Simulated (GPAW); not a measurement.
# NaYS2 (R-3m): changed settings of a GW run in GPAW

Aim: change inputs of a GW run on NaYS2 (R-3m) and see what moves.

Main program and level: GPAW 26.7.0; LDA and many-body steps on it, plane waves.

**1. Starting point**

The structure is trigonal, space group R-3m (No. 166). The conventional cell has a = 3.960 Å, b = 3.960 Å, c = 19.867 Å, α = 90.00°, β = 90.00°, γ = 120.00°. Na has 6 S at 2.91 Å nearest. Nearest to Y lie 6 S at 2.74 Å. Nearest to S lie 3 Y at 2.74 Å and 3 Na at 2.91 Å. Farther neighbours and most contacts between anions are not listed.

Structure file:

```xyz
4
Lattice="1.9802 1.1433 6.6223 -1.9802 1.1433 6.6223 0.0000 -2.2865 6.6223" Properties=species:S:1:pos:R:3 pbc="T T T"
Na    0.0000    0.0000    0.0000
Y     0.0000    0.0000    9.9335
S     0.0000    0.0000    4.8197
S     0.0000    0.0000   15.0473
```

The cell and positions come from the Crystallography Open Database and are kept as given unless a step says otherwise.

**2. Base**

This step: GPAW 26.7.0; G0W0 on LDA, plane waves, PAW.

Now the one-shot GW correction: screening in the RPA, then the self-energy of the levels asked for.

Contents of run.py:

```python
import json
import numpy as np
from gpaw.mpi import world
from gpaw.response.g0w0 import G0W0

gw = G0W0('full.gpw',
    filename='gw',
    kpts=[0, 10],
    bands=(13, 17),
    ecut=30,
    nbands=33,
    integrate_gamma='WS',
    ppa=True)
gw.calculate()
res = {mode: {k: v for k, v in r.items() if k != 'sigma_eskwn'}
       for mode, r in gw.all_results.items()}

if world.rank == 0:
    with open('result.json', 'w') as f:
        json.dump(res, f, default=lambda x: x.tolist())
```

The run is started by

```sh
$ mpirun -n 4 gpaw python run.py
```

Numbers of over 12 decimals in the logs are rounded to 6 here.

Output:

```text
Using integrator: PointIntegrator
FrequencyGridDescriptor(from 0.000+0.000j to 0.000+27.211j eV, 2 points)
Nonperiodic BCs:  [False False False]
Using integrator: PointIntegrator
FrequencyGridDescriptor(from 0.000+0.000j to 0.000+27.211j eV, 2 points)
Nonperiodic BCs:  [False False False]
  ___  _ _ _
 |   || | | |
 | | || | | |
 |__ ||_____|
 |___|

BZ k-points: Symmetries present (total): 12

  [... matrices ...]
64 k-points: 4 x 4 x 4 Monkhorst-Pack grid + [1/8,1/8,1/8]
13 k-points in the irreducible part of the Brillouin zone
       k-points in crystal coordinates                weights
   0:     0.00000000    0.00000000    0.00000000          1/64
   1:     0.25000000    0.00000000   -0.25000000          6/64
   2:     0.25000000    0.00000000    0.00000000          6/64
   3:     0.25000000    0.25000000   -0.25000000          6/64
   4:     0.25000000    0.25000000    0.00000000          6/64
   5:     0.25000000    0.25000000    0.25000000          2/64
   6:     0.50000000    0.00000000    0.00000000          3/64
   7:     0.50000000    0.25000000   -0.25000000          6/64
   8:     0.50000000    0.25000000    0.00000000         12/64
   9:     0.50000000    0.25000000    0.25000000          6/64
          ...
  12:     0.50000000    0.50000000    0.50000000          1/64

Distributing spins, k-points and bands (1 x 2 x 4) over 4 processes
Number of blocks: 1

Quasi particle states:
k-points (IBZ indices): [0, 10]
Band range: (13, 17)
  [... matrices ...]
Computational parameters:
Plane wave cut-off: 30 eV
Number of bands: 33
Coulomb cutoff: None
Broadening: 0.1 eV

fxc modes: GW
Kernel: RPA
Using Godby-Needs plasmon-pole approximation:
  Fitting energy: i*E0, E0 = 1.000 Hartree
Summing all q:

Calculating screened Coulomb potential
No Coulomb truncation
FrequencyGridDescriptor(from 0.000+0.000j to 0.000+27.211j eV, 2 points)
Removing empty qpoint cache files...

Calculating chi0 body with:
    Ground state adapter containing:
    Number of spins: 1
    Number of kpoints: 64
    Number of irreducible kpoints: 13
    Number of completely occupied states: 15
    Number of partially occupied states: 15
    Occupied states memory: 9.813309 M / cpu

    Linear response parametrization:
    q_c: [0.0, 0.0, 0.0]
    Number of frequency points: 2
    Planewave cutoff: 30.0
    Number of bands: 33
    Number of planewaves: 29
    Broadening (eta): 1e-06
    comm.size: 4
    kncomm.size: 4
    blockcomm.size: 1

    Memory estimate of potentially large arrays:
        chi0_wGG: 0.025665 M / cpu
Integrating chi0 body.

Symmetries of q_c:
    Direct symmetries (Uq -> q): 12
    Indirect symmetries (TUq -> q): 0
In total 12 allowed symmetries.

  [... matrices ...]
13 groups of equivalent kpoints. 79.6875% reduction.

Integral kind: response function
Integrating chi0 head and wings.

Symmetries of q_c:
    Direct symmetries (Uq -> q): 12
    Indirect symmetries (TUq -> q): 0
In total 12 allowed symmetries.

  [... matrices ...]
13 groups of equivalent kpoints. 79.6875% reduction.

Integral kind: response function wings

Calculating chi0 body with:
    Ground state adapter containing:
    Number of spins: 1
    Number of kpoints: 64
    Number of irreducible kpoints: 13
    Number of completely occupied states: 15
    Number of partially occupied states: 15
    Occupied states memory: 9.813309 M / cpu

[... the further q-points ...]

Results:
f:      Occupation numbers
eps:     KS-eigenvalues [eV]
vxc:     KS vxc [eV]
exx:     Exact exchange [eV]
sigma:   Self-energies [eV]
dsigma:  Self-energy derivatives
Z:       Renormalization factors
qp:      QP-energies [eV]

k-point 0 (0): (0.000, 0.000, 0.000)                GW
band       f     eps     vxc     exx   sigma  dsigma       Z      qp
                                                                   GW
  13   1.000   3.468 -15.483 -18.123   2.955  -0.253   0.798   3.719
  14   1.000   3.468 -15.483 -18.123   2.955  -0.253   0.798   3.720
  15   0.000   6.825 -13.738  -7.838  -3.212  -0.222   0.818   9.025
  16   0.000   6.825 -13.738  -7.838  -3.211  -0.222   0.818   9.025

k-point 1 (10): (0.500, 0.500, 0.000)                GW
band       f     eps     vxc     exx   sigma  dsigma       Z      qp
                                                                   GW
  13   1.000   2.598 -14.623 -17.630   3.061  -0.263   0.792   2.640
  14   1.000   2.645 -14.869 -17.904   3.109  -0.261   0.793   2.703
  15   0.000   5.576 -11.888  -7.041  -2.712  -0.211   0.826   7.339
  16   0.000   8.537 -14.288  -8.053  -3.328  -0.229   0.814  10.903
```

The job ended after 35 s (4 MPI ranks of Arm Neoverse V2, shared host; peak memory 2 GiB; 2.3 min of CPU time).

Numbers from this step:

| Property | Result |
| --- | --- |
| G0W0 gap on the points computed | 3.620 eV |
| least direct G0W0 gap on the computed points | 4.636 eV |
| Z at the valence top | 0.7982 |
| Z at the conduction bottom | 0.8255 |
| starting gap on the mesh | 2.109 eV |
| k of the valence top | 0, 0, 0 |
| k of the conduction bottom | 0.5, 0.5, 0 |

The gap on the mesh goes from 2.11 eV to 3.62 eV, a correction of +1.51 eV.

**3. Treatment of q = 0**

run.py, as its differences from that of step 2:

```diff
@@ -9,5 +9,5 @@
     bands=(13, 17),
-    ecut=30,
-    nbands=33,
-    integrate_gamma='WS',
+    ecut=40,
+    nbands=51,
+    integrate_gamma='1BZ',
     ppa=True)
```

The run is started by

```sh
$ mpirun -n 4 gpaw python run.py
```

Output:

```text
Using integrator: PointIntegrator
FrequencyGridDescriptor(from 0.000+0.000j to 0.000+27.211j eV, 2 points)
Nonperiodic BCs:  [False False False]
Using integrator: PointIntegrator
FrequencyGridDescriptor(from 0.000+0.000j to 0.000+27.211j eV, 2 points)
Nonperiodic BCs:  [False False False]
  ___  _ _ _
 |   || | | |
 | | || | | |
 |__ ||_____|
 |___|

BZ k-points: Symmetries present (total): 12

  [... matrices ...]
64 k-points: 4 x 4 x 4 Monkhorst-Pack grid + [1/8,1/8,1/8]
13 k-points in the irreducible part of the Brillouin zone
       k-points in crystal coordinates                weights
   0:     0.00000000    0.00000000    0.00000000          1/64
   1:     0.25000000    0.00000000   -0.25000000          6/64
   2:     0.25000000    0.00000000    0.00000000          6/64
[...]
9:     0.50000000    0.25000000    0.25000000          6/64
          ...
  12:     0.50000000    0.50000000    0.50000000          1/64

Distributing spins, k-points and bands (1 x 2 x 4) over 4 processes
Number of blocks: 1

Quasi particle states:
k-points (IBZ indices): [0, 10]
Band range: (13, 17)
  [... matrices ...]
Computational parameters:
Plane wave cut-off: 40 eV
Number of bands: 51
Coulomb cutoff: None
Broadening: 0.1 eV

fxc modes: GW
Kernel: RPA
Using Godby-Needs plasmon-pole approximation:
  Fitting energy: i*E0, E0 = 1.000 Hartree
Summing all q:

Calculating screened Coulomb potential
No Coulomb truncation
FrequencyGridDescriptor(from 0.000+0.000j to 0.000+27.211j eV, 2 points)
Removing empty qpoint cache files...

Calculating chi0 body with:
    Ground state adapter containing:
    Number of spins: 1
    Number of kpoints: 64
    Number of irreducible kpoints: 13
    Number of completely occupied states: 15
    Number of partially occupied states: 15
[...]
q_c: [0.0, 0.0, 0.0]
    Number of frequency points: 2
    Planewave cutoff: 40.0
    Number of bands: 51
    Number of planewaves: 49
    Broadening (eta): 1e-06
    comm.size: 4
    kncomm.size: 4
    blockcomm.size: 1

    Memory estimate of potentially large arrays:
        chi0_wGG: 0.073273 M / cpu
Integrating chi0 body.

Symmetries of q_c:
    Direct symmetries (Uq -> q): 12
    Indirect symmetries (TUq -> q): 0
In total 12 allowed symmetries.

  [... matrices ...]
13 groups of equivalent kpoints. 79.6875% reduction.

Integral kind: response function
Integrating chi0 head and wings.

Symmetries of q_c:
    Direct symmetries (Uq -> q): 12
    Indirect symmetries (TUq -> q): 0
In total 12 allowed symmetries.

  [... matrices ...]
13 groups of equivalent kpoints. 79.6875% reduction.

Integral kind: response function wings

Calculating chi0 body with:
    Ground state adapter containing:
    Number of spins: 1
    Number of kpoints: 64
    Number of irreducible kpoints: 13
    Number of completely occupied states: 15
    Number of partially occupied states: 15
    Occupied states memory: 9.813309 M / cpu

[... the further q-points ...]

Results:
f:      Occupation numbers
eps:     KS-eigenvalues [eV]
vxc:     KS vxc [eV]
exx:     Exact exchange [eV]
sigma:   Self-energies [eV]
dsigma:  Self-energy derivatives
Z:       Renormalization factors
qp:      QP-energies [eV]

k-point 0 (0): (0.000, 0.000, 0.000)                GW
band       f     eps     vxc     exx   sigma  dsigma       Z      qp
                                                                   GW
  13   1.000   3.468 -15.483 -18.123   2.585  -0.261   0.793   3.424
  14   1.000   3.468 -15.483 -18.123   2.584  -0.262   0.793   3.424
  15   0.000   6.825 -13.738  -7.838  -3.632  -0.229   0.814   8.670
[...]
k-point 1 (10): (0.500, 0.500, 0.000)                GW
band       f     eps     vxc     exx   sigma  dsigma       Z      qp
                                                                   GW
[...]
15   0.000   5.576 -11.888  -7.041  -3.123  -0.220   0.820   6.990
  16   0.000   8.537 -14.288  -8.053  -3.834  -0.238   0.808  10.478
```

Run time: 4.3 min. Hardware: 4 MPI ranks; peak memory 2 GiB; 17 min of CPU time.

This step gave:

```yaml
g0w0_gap_on_the_points_computed: 3.566 eV
least_direct_g0w0_gap_on_the_computed_points: 4.551 eV
z_at_the_valence_top: 0.7927
z_at_the_conduction_bottom: 0.8199
starting_gap_on_the_mesh: 2.109 eV
k_of_the_valence_top: 0, 0, 0
k_of_the_conduction_bottom: 0.5, 0.5, 0
```

Against G0W0 in GPAW (4×4×4 mesh, 33 bands, screening to 30 eV, Godby-Needs plasmon pole), the gap moves by −0.054 eV.

**4. Unknown kernel**

This step: G0W0 with a vertex from the B3LYP kernel on LDA, plane waves, PAW.

run.py, as its differences from that of step 3:

```diff
@@ -11,4 +11,5 @@
     nbands=51,
-    integrate_gamma='1BZ',
-    ppa=True)
+    integrate_gamma='WS',
+    ppa=True,
+    xc='B3LYP')
 gw.calculate()
```

The run is started by

```sh
$ mpirun -n 4 gpaw python run.py
```

Output:

```text
Using integrator: PointIntegrator
FrequencyGridDescriptor(from 0.000+0.000j to 0.000+27.211j eV, 2 points)
Nonperiodic BCs:  [False False False]
Using integrator: PointIntegrator
FrequencyGridDescriptor(from 0.000+0.000j to 0.000+27.211j eV, 2 points)
Nonperiodic BCs:  [False False False]

--- the script ended with ---
AttributeError: 'XCFlags' object has no attribute 'xc'
```

Elapsed: 12 s, on 4 MPI ranks; peak memory 0.63 GiB.

The run stopped with an error after 12 s.

The program's words: AttributeError: 'XCFlags' object has no attribute 'xc'

The fault put into this input: unknown kernel.

**5. Side by side**

Times are wall times on 4 MPI ranks of Arm Neoverse V2, shared host, good to a factor of about two.

```csv
run,mesh,bands,screening cutoff (eV),DFT gap (eV),gap on the mesh (eV),direct (eV),time
base,4×4×4,33,30,2.109,3.620,4.636,35 s
treatment of q = 0,4×4×4,51,40,2.109,3.566,4.551,4.3 min
```

**6. What came out**

| Item | Value |
| --- | --- |
| base | 3.620 eV |
| treatment of q = 0 | 3.566 eV |
| known limits | not at the basis limit; no spin-orbit coupling |

What this shows: Treatment of q = 0: −0.054 eV against base (keys changed: ecut_chi, nbands and integrate_gamma; the shift is their joint effect). Bands and cutoff are finite, so the gap is not at the basis limit. The miss can reach some tenths of an eV and take either sign; the mesh is an error of its own. These stock PAW sets were not made for GW. In the G0W0 runs levels were corrected at 2 k points alone, so a gap called «on the mesh» is the least over those, and an edge elsewhere would be missed. The many-body steps are scalar-relativistic: spin-orbit coupling is not in them.

[Paths, hosts, dates, memory and timing lines, banners, echoed tables and standing remarks are left out of the program output.]

[Logs are printed without paths, hosts, clocks, repeated set-up lines and the standing remarks that a program may print on its own settings, such as how far it seeks lower states.]

[Runs of the session that timed out or met a known fault of the program may be left out.]

[Hosts, paths, dates, database ids (printed as entryN), source tags and the programs' standing remarks are cut or masked in the printed files.]
